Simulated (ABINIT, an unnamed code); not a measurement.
An input for ABINIT 10.8.3 (Ba2H6Ru (Fm-3m)):

```
acell 3*1.0 Angstrom
rprim 
  -0.000000000000 4.033653720000 4.033653720000
  4.033653720000 0.000000000000 4.033653720000
  4.033653720000 4.033653720000 0.000000000000
ntypat 3
znucl 56 1 44
natom 9
typat 1 1 2 2 2 2 2 2 3
xred 
  0.750000000000 0.750000000000 0.750000000000
  0.250000000000 0.250000000000 0.250000000000
  0.785767060000 0.785767060000 0.214232940000
  0.214232940000 0.785767060000 0.214232940000
  0.785767060000 0.214232940000 0.214232940000
  0.214232940000 0.214232940000 0.785767060000
  0.785767060000 0.214232940000 0.785767060000
  0.214232940000 0.785767060000 0.785767060000
  0.000000000000 0.000000000000 0.000000000000
pp_dirpath "pseudos"
pseudos "Ba.upf, H.upf, Ru.upf"
ecut 40
ngkpt 4 4 4
nshiftk 1
shiftk 0 0 0
kptopt 1
chksymbreak 0
istwfk *1
occopt 1
irdwfk 1
optdriver 3
nband 107
ecuteps 4.2
inclvkb 2
awtr 1
symchi 1
indata_prefix "in"
outdata_prefix "out"
tmpdata_prefix "tmp"
```

```sh
OMP_NUM_THREADS=1 mpirun -n 4 abinit run.abi > log
```

Q: How long will it take on 4 MPI ranks of Intel Xeon 6975P-C (Granite Rapids), shared host, and how much memory?

It took 2.1 min; on shared hardware allow 62 s to 4.1 min. Peak host memory was 3.0 GiB.

[Paths, hosts, dates, memory and timing lines, banners, echoed tables and standing remarks are left out of the program output.]

[Logs are printed without paths, hosts, clocks, repeated set-up lines and the standing remarks that a program may print on its own settings, such as how far it seeks lower states.]

[Runs of the session that timed out or met a known fault of the program may be left out.]

[Hosts, paths, dates, database ids (printed as entryN), source tags and the programs' standing remarks are cut or masked in the printed files.]

[G0W0 gaps are taken among the corrected bands and points alone; a level outside them can change the order at an edge.]

[Where the unnamed code stands beside ABINIT at settings called matched, ABINIT's density can come from a denser mesh and the files from another edition; pairs whose starting gaps differed by over 0.03 eV were left out, so agreement reads better than it is.]
